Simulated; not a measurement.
# SnO2 (P4_2/mnm): V_O, q = +2

One charge state (+2) of a vacancy in SnO2 (P4_2/mnm), run in a cell of 36 host atoms with 1 O taken out.

Method: plane-wave PAW DFT, r2SCAN; relaxation and single points of a defect supercell at fixed charge in a uniform background.

**1. The starting structure**

The cell holds 35 atoms: 12 Sn and 23 O. Its edges and angles: a = 6.728 Å, b = 6.728 Å, c = 9.602 Å, α = 90.0°, β = 90.0°, γ = 90.0°. It derives from SnO2 (space group P4_2/mnm). Nearest the centre at fractional (0.500, 0.694, 0.500): Sn14 at 2.06 Å, Sn27 at 2.07 Å, Sn16 at 2.07 Å, O18 at 2.61 Å, O33 at 2.92 Å, O22 at 2.92 Å, O21 at 2.92 Å, O34 at 2.92 Å. The cell carries charge +2.

Structure file:

```xyz
35
Lattice="4.7578 4.7578 0.0000 -4.7578 4.7578 0.0000 0.0000 0.0000 9.6020" Properties=species:S:1:pos:R:3 pbc="T T T"
Sn   -2.3789    2.3789    1.6003
Sn    2.3789    2.3789    1.6003
Sn    0.0000    0.0000    0.0000
Sn    0.0000    4.7578    0.0000
O    -3.8345    3.8345    1.6003
O     0.9233    3.8345    1.6003
O    -0.9233    0.9233    1.6003
O    -0.9233    5.6810    1.6003
O     1.4556    1.4556    0.0000
O     1.4556    6.2134    0.0000
O    -1.4556    3.3022    0.0000
O     3.3022    3.3022    0.0000
Sn   -2.3789    2.3789    4.8010
Sn    2.3789    2.3789    4.8010
Sn    0.0000    0.0000    3.2007
Sn    0.0000    4.7578    3.2007
O    -3.8345    3.8345    4.8010
O     0.9233    3.8345    4.8010
O    -0.9233    0.9233    4.8010
O     1.4556    1.4556    3.2007
O     1.4556    6.2134    3.2007
O    -1.4556    3.3022    3.2007
O     3.3022    3.3022    3.2007
Sn   -2.3789    2.3789    8.0017
Sn    2.3789    2.3789    8.0017
Sn    0.0000    0.0000    6.4014
Sn    0.0000    4.7578    6.4014
O    -3.8345    3.8345    8.0017
O     0.9233    3.8345    8.0017
O    -0.9233    0.9233    8.0017
O    -0.9233    5.6810    8.0017
O     1.4556    1.4556    6.4014
O     1.4556    6.2134    6.4014
O    -1.4556    3.3022    6.4014
O     3.3022    3.3022    6.4014
```

The host's dielectric constants go in as inputs: (4.60, 4.60, 4.91) for the electrons alone, (13.48, 13.48, 10.42) with the ions, from a response run on this crystal (DFPT, PBEsol) at that run's own cell.

The cell's shortest repeat is 6.7 Å.

**2. Relaxation, r2SCAN**

Each atom starts 0.05 Å or so off its site in a random direction: a symmetric start keeps its symmetry, and would miss off-centre moves and Jahn–Teller distortions. Forces are taken at one point at (¼, ¼, ¼). The cell holds 2 electrons fewer than the neutral one, with a uniform background that keeps it neutral on the whole.

The input, qp2.relax/input.yaml:

```yaml
crystal:
  lattice:
    - [4.75775154, 4.75775154, 0.0]
    - [-4.75775154, 4.75775154, 0.0]
    - [0.0, 0.0, 3.20068146]
  atoms:
    - { symbol: Sn, position: [0.0, 0.5, 0.5] }
    - { symbol: Sn, position: [0.5, 0.0, 0.5] }
    - { symbol: Sn, position: [0.0, 0.0, 0.0] }
    - { symbol: Sn, position: [0.5, 0.5, 0.0] }
    - { symbol: O, position: [0.0, 0.80594277, 0.5] }
    - { symbol: O, position: [0.5, 0.30594277, 0.5] }
    - { symbol: O, position: [0.0, 0.19405723, 0.5] }
    - { symbol: O, position: [0.5, 0.69405723, 0.5] }
    - { symbol: O, position: [0.30594277, 0.0, 0.0] }
    - { symbol: O, position: [0.80594277, 0.5, 0.0] }
    - { symbol: O, position: [0.19405723, 0.5, 0.0] }
    - { symbol: O, position: [0.69405723, 0.0, 0.0] }
  supercell: [1, 1, 3]
  defects: [{ vacancy: 19 }]
total_charge: 2
basis:
  ecutwfc: 500
  xc_grid: 2
hamiltonian:
  xc: r2scan
  pseudopotentials: { kind: paw, paw: { folder: soft_1 } }
kpoints:
  mp_grid: { grid: [1, 1, 1], shift: [0.25, 0.25, 0.25] }
scf:
  occupations: { method: fixed }
  max_iter: 100
output:
  forces: true
  charged_corrections: { epsilon: [4.6, 4.6, 4.91], static_epsilon: [13.48, 13.48, 10.42] }
relax:
  f_tol: 0.02
  max_steps: 80
  random_displacement: { amplitude: 0.05, seed: 941 }
checkpoint:
  write: "../qp2.relax.run"
  compress: false
  write_wavefunctions: true
  write_every: 100000
```

Run with:

```
$ dft run input.yaml --threads 4 --pin off --max-ram 7536MiB --backend cpu --events-out ev --progress --plain --runs-dir out
```

Numbers of over 12 decimals in the logs are rounded to 6 here.

Log:

```text
[... repeated set-up lines and file paths are left out, and long positions are rounded to six places ...]
Engine: dft, aarch64-unknown-linux-gnu
Pseudopotentials: kind: paw
Pseudopotential: Sn, paw, valence charge 14, recommended cutoff 500 eV (meta_gga), soft_1/Sn.paw
Pseudopotential: O, paw, valence charge 6, recommended cutoff 500 eV (meta_gga), soft_1/O.paw
Functional definition: r2SCAN
  parameter k0 = 0.174
  parameter k1 = 0.065
  parameter a1 = 4.9479
  exchange = r2scan_x(k0 = k0, k1 = k1, a1 = a1)
  correlation = r2scan_c
Crystal: 35 atoms, lattice volume = 434.708 Å³
Basis set: ecut = 500 eV, 11099 PW (Γ), exchange–correlation on 100×100×144 points (8 copies of the dense FFT grid, shifted against one another)
Bands: 187, of which v1, the nominal top of the filled ones, is band 152 counted from 1 (151 counted from 0)
Symmetry: 1 space group operations
k-points: 1
Non-local potential: Sn, projectors of the file, l = 0: 2, l = 1: 2, l = 2: 2, l = 3: 1
Non-local potential: O, projectors of the file, l = 0: 2, l = 1: 2, l = 2: 1
PAW form: soft (Blöchl's): semilocal exchange-correlation on the pseudo side does not see the compensation charge
PAW frozen core: Sn, regenerated for the run's functional (the file was generated under x = pbe(κ = 0.804, μ = 0.219515), c = pbe(β = 0.066725))
PAW frozen core: O, regenerated for the run's functional (the file was generated under x = pbe(κ = 0.804, μ = 0.219515), c = pbe(β = 0.066725))
PAW one-centre angular grid: Sn, 590 points (default); XC on 160 Gauss nodes
PAW one-centre angular grid: O, 302 points (default); XC on 160 Gauss nodes
Initial density: superposition of atomic densities (chi_scale 0.1, normalization cell, long waves kept (reshape's long-wave potential 0.29 eV rms))
Initial wavefunctions: pseudopotential atomic-orbital guess
Functional: x = r2scan, c = r2scan; τ floored in thin density (d = 2e-4 eV/Å³)
SCF iter   1: F=—  HF=-85568.612292 eV  |F-HF|=—  |Δ(HF+E_count)|=         —  Δρ=9.16e-2  dr2=3.11e1  dr2_τ=3.00e0  ethr=3.10e-3  ⟨swp⟩=4.0  Hψ=609  notcnv=0  defer=33
preconditioner: auto → Resta (q_TF=auto, 2.570 Å⁻¹)  ε∞=3.2  [insulator: Δε(μ)=1.965 eV  Ē_g=20.977 eV  n_scr=122 (ndim 8)  ℏωp=31.1 eV  f_vac=0.000  ε∞_Penn≈3.2]
SCF iter   2: F=—  HF=-85563.176964 eV  |F-HF|=—  |Δ(HF+E_count)|=    5.44e0  Δρ=4.30e-2  dr2=4.63e0  dr2_τ=4.80e-1  ethr=3.10e-3  ⟨swp⟩=4.0  Hψ=361  notcnv=0  defer=33
SCF iter   3: F=—  HF=-85563.621399 eV  |F-HF|=—  |Δ(HF+E_count)|=   4.44e-1  Δρ=1.49e-2  dr2=8.75e-1  dr2_τ=5.98e-2  ethr=1.52e-3  ⟨swp⟩=4.0  Hψ=311  notcnv=0  defer=32
SCF iter   4: F=—  HF=-85563.617430 eV  |F-HF|=—  |Δ(HF+E_count)|=   3.97e-3  Δρ=3.56e-3  dr2=3.99e-2  dr2_τ=4.76e-3  ethr=2.88e-4  ⟨swp⟩=3.0  Hψ=230  notcnv=0  defer=33
SCF iter   5: F=—  HF=-85563.629314 eV  |F-HF|=—  |Δ(HF+E_count)|=   1.19e-2  Δρ=1.89e-3  dr2=1.28e-2  dr2_τ=1.52e-3  ethr=1.31e-5  ⟨swp⟩=2.0  Hψ=281  notcnv=0  defer=33
SCF iter   6: F=—  HF=-85563.628302 eV  |F-HF|=—  |Δ(HF+E_count)|=   1.01e-3  Δρ=5.80e-4  dr2=1.07e-3  dr2_τ=7.83e-5  ethr=4.22e-6  ⟨swp⟩=2.0  Hψ=250  notcnv=0  defer=33
SCF iter   7: F=—  HF=-85563.628354 eV  |F-HF|=—  |Δ(HF+E_count)|=   5.25e-5  Δρ=2.26e-4  dr2=1.91e-4  dr2_τ=1.91e-5  ethr=3.51e-7  ⟨swp⟩=2.0  Hψ=310  notcnv=0  defer=33
SCF iter   8: F=—  HF=-85563.628336 eV  |F-HF|=—  |Δ(HF+E_count)|=   1.85e-5  Δρ=8.58e-5  dr2=2.55e-5  dr2_τ=3.09e-6  ethr=6.28e-8  ⟨swp⟩=2.0  Hψ=248  notcnv=0  defer=33
SCF iter   9: F=-85563.628338 eV  HF=-85563.628338 eV  |F-HF|=1.57e-7  |Δ(HF+E_count)|=   2.40e-6  Δρ=2.41e-5  dr2=2.78e-6  dr2_τ=2.27e-7  ethr=3.29e-9  ⟨swp⟩=4.0  Hψ=564  notcnv=0
SCF 1 converged in 9 iterations: F = -85563.628338 eV  dr2 = 2.78e-6
  greatest PAW one-centre occupation: 0.995 electrons in one spin orbital (limit 2), on the Sn atom at site 2 (counted from 0), in its partial waves of l = 2
relax step   1: F+E_penalty+E_count = -85563.62833849 eV  Δ(F+E_penalty+E_count) = +0.000e0 eV  max|allowed force component| = 3.972e0 eV/Å  Δτ_max = 0.0000 Å  (9 SCF iters, dr2 threshold 1.00e-5 eV, accepted)
[... the SCF cycles and remarks between the steps are left out from here to the last step ...]
relax step   2: F+E_penalty+E_count = -85565.64014295 eV  Δ(F+E_penalty+E_count) = -2.012e0 eV  max|allowed force component| = 8.919e-1 eV/Å  Δτ_max = 0.1948 Å  (7 SCF iters, dr2 threshold 1.00e-4 eV, accepted)
relax step   3: F+E_penalty+E_count = -85565.93232588 eV  Δ(F+E_penalty+E_count) = -2.922e-1 eV  max|allowed force component| = 3.352e-1 eV/Å  Δτ_max = 0.1349 Å  (7 SCF iters, dr2 threshold 4.97e-5 eV, accepted)
relax step   4: F+E_penalty+E_count = -85565.93371444 eV  Δ(F+E_penalty+E_count) = -1.389e-3 eV  max|allowed force component| = 2.677e-1 eV/Å  Δτ_max = 0.0539 Å  (7 SCF iters, dr2 threshold 7.02e-6 eV, accepted)
relax step   5: F+E_penalty+E_count = -85565.95013898 eV  Δ(F+E_penalty+E_count) = -1.642e-2 eV  max|allowed force component| = 5.622e-2 eV/Å  Δτ_max = 0.0422 Å  (6 SCF iters, dr2 threshold 1.01e-5 eV, accepted)
SCF iter   1: F=—  HF=-85565.950617 eV  |F-HF|=—  |Δ(HF+E_count)|=         —  Δρ=9.01e-4  dr2=1.65e-3  dr2_τ=1.63e-2  ethr=3.72e-6  ⟨swp⟩=5.0  Hψ=413  notcnv=0  defer=33
SCF iter   2: F=—  HF=-85565.951705 eV  |F-HF|=—  |Δ(HF+E_count)|=   1.09e-3  Δρ=4.24e-4  dr2=3.87e-4  dr2_τ=2.57e-5  ethr=5.43e-7  ⟨swp⟩=2.0  Hψ=351  notcnv=0  defer=33
SCF iter   3: F=—  HF=-85565.951740 eV  |F-HF|=—  |Δ(HF+E_count)|=   3.48e-5  Δρ=1.41e-4  dr2=6.24e-5  dr2_τ=8.78e-6  ethr=1.27e-7  ⟨swp⟩=2.0  Hψ=306  notcnv=0  defer=31
SCF iter   4: F=—  HF=-85565.951328 eV  |F-HF|=—  |Δ(HF+E_count)|=   4.11e-4  Δρ=6.91e-5  dr2=1.57e-5  dr2_τ=2.06e-6  ethr=2.05e-8  ⟨swp⟩=2.0  Hψ=244  notcnv=0  defer=31
SCF iter   5: F=—  HF=-85565.951329 eV  |F-HF|=—  |Δ(HF+E_count)|=   6.00e-7  Δρ=1.37e-5  dr2=8.64e-7  dr2_τ=7.24e-8  ethr=5.15e-9  ⟨swp⟩=2.0  Hψ=238  notcnv=0  defer=31
SCF iter   6: F=—  HF=-85565.951329 eV  |F-HF|=—  |Δ(HF+E_count)|=   3.00e-7  Δρ=6.69e-6  dr2=1.43e-7  dr2_τ=1.67e-8  ethr=2.84e-10  ⟨swp⟩=2.0  Hψ=306  notcnv=0  defer=31
SCF iter   7: F=-85565.951329 eV  HF=-85565.951329 eV  |F-HF|=1.87e-8  |Δ(HF+E_count)|=   4.03e-8  Δρ=3.89e-6  dr2=4.97e-8  dr2_τ=5.51e-9  ethr=3.29e-11  ⟨swp⟩=5.0  Hψ=565  notcnv=0
SCF 6 converged in 7 iterations: F = -85565.951329 eV  dr2 = 4.97e-8
relax step   6: F+E_penalty+E_count = -85565.95132930 eV  Δ(F+E_penalty+E_count) = -1.190e-3 eV  max|allowed force component| = 5.319e-3 eV/Å  Δτ_max = 0.0086 Å  (7 SCF iters, accepted)
NSCF: frozen V_eff on 1 k-points
the band table was solved once a step of the walk had ended and its energy, with any forces and stress, was formed, with the checks that follow a solve (899 applications of the Hamiltonian). They found nothing against the state; [...]
iter 1 solved again at ethr=1.64e-11 eV; its pass at ethr=3.10e-3 eV (dr2=4.97e-8 eV) is discarded
SCF iter   1: F=—  HF=-85565.951329 eV  |F-HF|=—  |Δ(HF+E_count)|=         —  Δρ=3.89e-6  dr2=4.97e-8  dr2_τ=5.51e-9  ethr=1.64e-11  ⟨swp⟩=1.0  Hψ=523  notcnv=0
SCF iter   2: F=-85565.951329 eV  HF=-85565.951329 eV  |F-HF|=1.66e-9  |Δ(HF+E_count)|=  5.97e-10  Δρ=1.50e-6  dr2=7.69e-9  dr2_τ=1.30e-9  ethr=1.64e-11  ⟨swp⟩=4.0  Hψ=516  notcnv=0
SCF 7 converged in 2 iterations: F = -85565.951329 eV  dr2 = 7.69e-9
NSCF: frozen V_eff on 1 k-points
the band table was solved once a step of the walk had ended and its energy, with any forces and stress, was formed, with the checks that follow a solve (650 applications of the Hamiltonian). They found nothing against the state; [...]
SCF converged after 2 iterations
Free energy (F): -85565.951329 eV
Harris-Foulkes:  -85565.951329 eV  (|F-HF|=1.66e-9)
Internal energy: -85565.951329 eV  (E = F + TS)
E sigma→0 (E₀):  -85565.951329 eV
Fermi energy:    8.507158 eV
--- Per-component energies (eV) ---
  E_band       = -1040.421106
  E_kinetic    = 5925.898976
  E_local      = -19550.778828  (includes V_loc(G=0)·N_el)
  E_nonlocal   = 2929.751759
  E_hartree    = 8947.231479
  E_xc         = -2985.765574
  E_vxc        = -3324.047470  (∫ρ·V_xc dr)
  E_paw        = -56591.421627  (= ΣΔE_a)
  E_vpaw       = -5124.490672  (= ΣTr[D̂ρ^β])
  E_aug_tail   = 0.007321  (compensation charges beyond the density's cutoff)
  E_vtau       = 208.774720  (kinetic-family band-sum trace: ∫τ·v_τ [+ j·A + Jᵃ·Aᵃ] dr)
  E_ewald      = -24248.964044
  E_core_change = 8.089208  (= ΣΔE_core)
  E_smearing   = -0.000000  (= −TS)
  E_closure    = -0.000000  (closes the sum)
  E_deformation_potential = 34.862662  (in the stress; not in F)
  Σ components = -85565.951329   (vs F -85565.951329, Δ=0.00e0)
--- Forces (eV/Å), atoms counted from 1 ---
  atom   1  Sn    -0.00038865    -0.00281630    -0.00357991
  atom   2  Sn    -0.00070341     0.00345471     0.00342479
  atom   3  Sn    -0.00098558    -0.00018364     0.00131883
  atom   4  Sn    -0.00020528    -0.00012546     0.00064243
  atom   5  O      0.00011686     0.00157335     0.00208033
  atom   6  O      0.00112017    -0.00067857     0.00148856
  atom   7  O     -0.00142458     0.00048747    -0.00143153
  atom   8  O      0.00119665    -0.00207788     0.00181818
  atom   9  O     -0.00036965     0.00526372     0.00064807
  atom  10  O      0.00264361    -0.00103798     0.00012198
  atom  11  O      0.00062841    -0.00352114    -0.00113399
  atom  12  O     -0.00404102     0.00157898     0.00096353
  atom  13  Sn     0.00043440    -0.00477042    -0.00141832
  atom  14  Sn     0.00206394     0.00174249     0.00000142
  atom  15  Sn    -0.00033502     0.00023136     0.00070022
  atom  16  Sn     0.00093005    -0.00276652    -0.00042278
  atom  17  O     -0.00215168     0.00164763    -0.00114440
  atom  18  O     -0.00134063    -0.00029211    -0.00168859
  atom  19  O     -0.00220260     0.00268646     0.00017159
  atom  20  O     -0.00249623    -0.00090758     0.00049803
  atom  21  O     -0.00046278    -0.00021926     0.00127672
  atom  22  O      0.00460990     0.00104912     0.00108789
  atom  23  O      0.00023000     0.00032078    -0.00020040
  atom  24  Sn     0.00096288    -0.00359828     0.00195403
  atom  25  Sn    -0.00301933     0.00174967    -0.00288405
  atom  26  Sn    -0.00020462     0.00067298    -0.00246738
  atom  27  Sn    -0.00015194     0.00104163     0.00324337
  atom  28  O     -0.00157866     0.00130363    -0.00199865
  atom  29  O      0.00100936    -0.00167702    -0.00173699
  atom  30  O     -0.00239928    -0.00010852     0.00113549
  atom  31  O      0.00221017    -0.00362401    -0.00409040
  atom  32  O     -0.00267576    -0.00027195    -0.00046652
  atom  33  O     -0.00070242     0.00096441     0.00079729
  atom  34  O      0.00509369     0.00127401     0.00099029
  atom  35  O     -0.00022666    -0.00052588     0.00032679
  max |Σ_I F_I| component: 4.82e-3 eV/Å
--- Charged-cell corrections in eV (Makov–Payne, q = +2.000 e, ε = [13.480, 13.480, 10.420]) ---
  F (periodic)     = -85565.951329  (uncorrected; the corrections below are reported, never added to it)
  E_corr1          = +0.794602  (monopole, q²α_M/2ε̄L, of the cell on which ε is isotropic)
  F Makov-Payne    = -85565.156727  (F + E_corr1; no measured alignment; for a localised charge, not one spread in a band: unchecked)
  no potential alignment in this run, which stands beside a crystal: run the host's input off dft write-host-input, and read the two finished runs by dft place-levels (neither reads a slab, a wire or a sheet, whose cell leaves a vacuum)
--- Band table (eV) ---
  k-point 0: bands = ["-13.4685", "-13.0901", "-12.9960", "-12.9155", [... 179 left out ...] "20.0991", "20.2229", "20.3282", "20.4819"]
--- Relaxed structure (6 steps of the walk, 6 accepted, 0 SCFs on fresh bases) ---
  F+E_penalty+E_count = -85565.95132930 eV   max|allowed force component| = 5.319e-3 eV/Å
  atoms:
    - { symbol: Sn, position: [-0.002303, 0.504203, 0.165970] }
    - { symbol: Sn, position: [0.497343, -0.009837, 0.165581] }
    - { symbol: Sn, position: [-0.002535, 0.004123, 0.000214] }
    - { symbol: Sn, position: [0.497791, 0.493850, 0.000169] }
    - { symbol: O, position: [0.000688, 0.808993, 0.168156] }
    - { symbol: O, position: [0.501296, 0.293703, 0.161888] }
    - { symbol: O, position: [-0.005317, 0.197509, 0.170350] }
    - { symbol: O, position: [0.494251, 0.688520, 0.165698] }
    - { symbol: O, position: [0.303117, -0.003933, 0.000179] }
    - { symbol: O, position: [0.802321, 0.502770, 0.000189] }
    - { symbol: O, position: [0.193058, 0.496331, 0.000233] }
    - { symbol: O, position: [0.691951, -0.010179, 0.000272] }
    - { symbol: Sn, position: [-0.002738, 0.502533, 0.500240] }
    - { symbol: Sn, position: [0.498033, 0.041083, 0.500263] }
    - { symbol: Sn, position: [-0.002589, 5.186966256135318e-5, 0.334398] }
    - { symbol: Sn, position: [0.497760, 0.485369, 0.316674] }
    - { symbol: O, position: [0.001426, 0.806900, 0.500250] }
    - { symbol: O, position: [0.500103, 0.343050, 0.500159] }
    - { symbol: O, position: [-0.006314, 0.197495, 0.500185] }
    - { symbol: O, position: [0.308331, -0.001169, 0.339218] }
    - { symbol: O, position: [0.797916, 0.511994, 0.335458] }
    - { symbol: O, position: [0.197296, 0.506017, 0.335689] }
    - { symbol: O, position: [0.686521, -0.007890, 0.339376] }
    - { symbol: Sn, position: [-0.002278, 0.504327, 0.834451] }
    - { symbol: Sn, position: [0.497474, -0.009664, 0.834867] }
    - { symbol: Sn, position: [-0.002448, 0.000190, 0.666080] }
    - { symbol: Sn, position: [0.497820, 0.485551, 0.683637] }
    - { symbol: O, position: [0.000565, 0.809053, 0.832226] }
    - { symbol: O, position: [0.501158, 0.293866, 0.838411] }
    - { symbol: O, position: [-0.005446, 0.197562, 0.830197] }
    - { symbol: O, position: [0.494344, 0.688574, 0.834733] }
    - { symbol: O, position: [0.308269, -0.000811, 0.661322] }
    - { symbol: O, position: [0.798013, 0.511777, 0.664919] }
    - { symbol: O, position: [0.197319, 0.506119, 0.664800] }
    - { symbol: O, position: [0.686597, -0.007336, 0.661110] }
```

Elapsed: 36 s, on 4 threads of Arm Neoverse V2, shared host; peak memory 0.98 GiB.

Step by step:

| step | energy less that of the first step (eV) | largest force component (eV/Å) |
| --- | --- | --- |
| 1 | 0.0000 | 3.9718 |
| 2 | -2.0118 | 0.8919 |
| 3 | -2.3040 | 0.3352 |
| 4 | -2.3054 | 0.2677 |
| 5 | -2.3218 | 0.0562 |
| 6 | -2.3230 | 0.0053 |

The atoms that moved most (Å, from the sites as typed, ahead of the random displacement, the mean shift of all atoms taken out):

| atom | dx | dy | dz | length |
| --- | --- | --- | --- | --- |
| Sn14 | -0.190 | 0.194 | 0.000 | 0.272 |
| O18 | -0.162 | 0.185 | -0.001 | 0.245 |
| Sn16 | 0.073 | -0.073 | -0.162 | 0.192 |
| Sn27 | 0.073 | -0.071 | 0.161 | 0.190 |
| O6 | 0.079 | -0.044 | -0.048 | 0.102 |
| O29 | 0.077 | -0.044 | 0.047 | 0.101 |
| O23 | 0.016 | -0.066 | 0.056 | 0.088 |
| O21 | -0.081 | 0.027 | 0.018 | 0.087 |

Final coordinates:

```xyz
35
Lattice="4.7578 4.7578 0.0000 -4.7578 4.7578 0.0000 0.0000 0.0000 9.6020" Properties=species:S:1:pos:R:3 pbc="T T T"
Sn   -2.4098    2.3879    1.5937
Sn    2.4130    2.3194    1.5899
Sn   -0.0317    0.0076    0.0021
Sn    0.0187    4.7180    0.0016
O    -3.8457    3.8523    1.6146
O     0.9877    3.7824    1.5545
O    -0.9650    0.9144    1.6357
O    -0.9243    5.6273    1.5910
O     1.4609    1.4234    0.0017
O     1.4252    6.2093    0.0018
O    -1.4429    3.2799    0.0022
O     3.3406    3.2437    0.0026
Sn   -2.4040    2.3779    4.8033
Sn    2.1740    2.5650    4.8035
Sn   -0.0126   -0.0121    3.2109
Sn    0.0590    4.6775    3.0407
O    -3.8322    3.8458    4.8034
O     0.7472    4.0115    4.8025
O    -0.9697    0.9096    4.8028
O     1.4725    1.4614    3.2572
O     1.3603    6.2322    3.2211
O    -1.4688    3.3462    3.2233
O     3.3038    3.2288    3.2587
Sn   -2.4103    2.3886    8.0124
Sn    2.4128    2.3209    8.0164
Sn   -0.0126   -0.0107    6.3957
Sn    0.0584    4.6786    6.5643
O    -3.8466    3.8520    7.9911
O     0.9862    3.7825    8.0505
O    -0.9659    0.9140    7.9716
O    -0.9241    5.6280    8.0151
O     1.4705    1.4628    6.3500
O     1.3618    6.2317    6.3846
O    -1.4692    3.3468    6.3834
O     3.3016    3.2318    6.3480
```

The largest force component ends at 0.0053 eV/Å, within the tolerance of 0.02 eV/Å. The energy fell by 2.32 eV, counted from the randomly displaced start.

Neighbours of the ideal centre at the end:

| atom | distance (Å) |
| --- | --- |
| Sn16 | 2.252 |
| Sn27 | 2.253 |
| Sn14 | 2.335 |
| O18 | 2.362 |
| O23 | 2.824 |
| O35 | 2.830 |
| O21 | 2.831 |
| O33 | 2.834 |
| O22 | 2.870 |
| O34 | 2.872 |
| O20 | 2.873 |
| O32 | 2.877 |

(Continued in part 2 of 2.)

[Logs are printed without paths, hosts, clocks, repeated set-up lines and the standing remarks that a program may print on its own settings, such as how far it seeks lower states.]

[Hosts, paths, dates, database ids (printed as entryN), source tags and the programs' standing remarks are cut or masked in the printed files.]

[A defect's name tells the site on which it was built; relaxed atoms can leave that site.]

[For some hosts the program warned that the k-mesh of the response run may be too coarse for force constants and the static dielectric constant; such warnings are not shown here.]
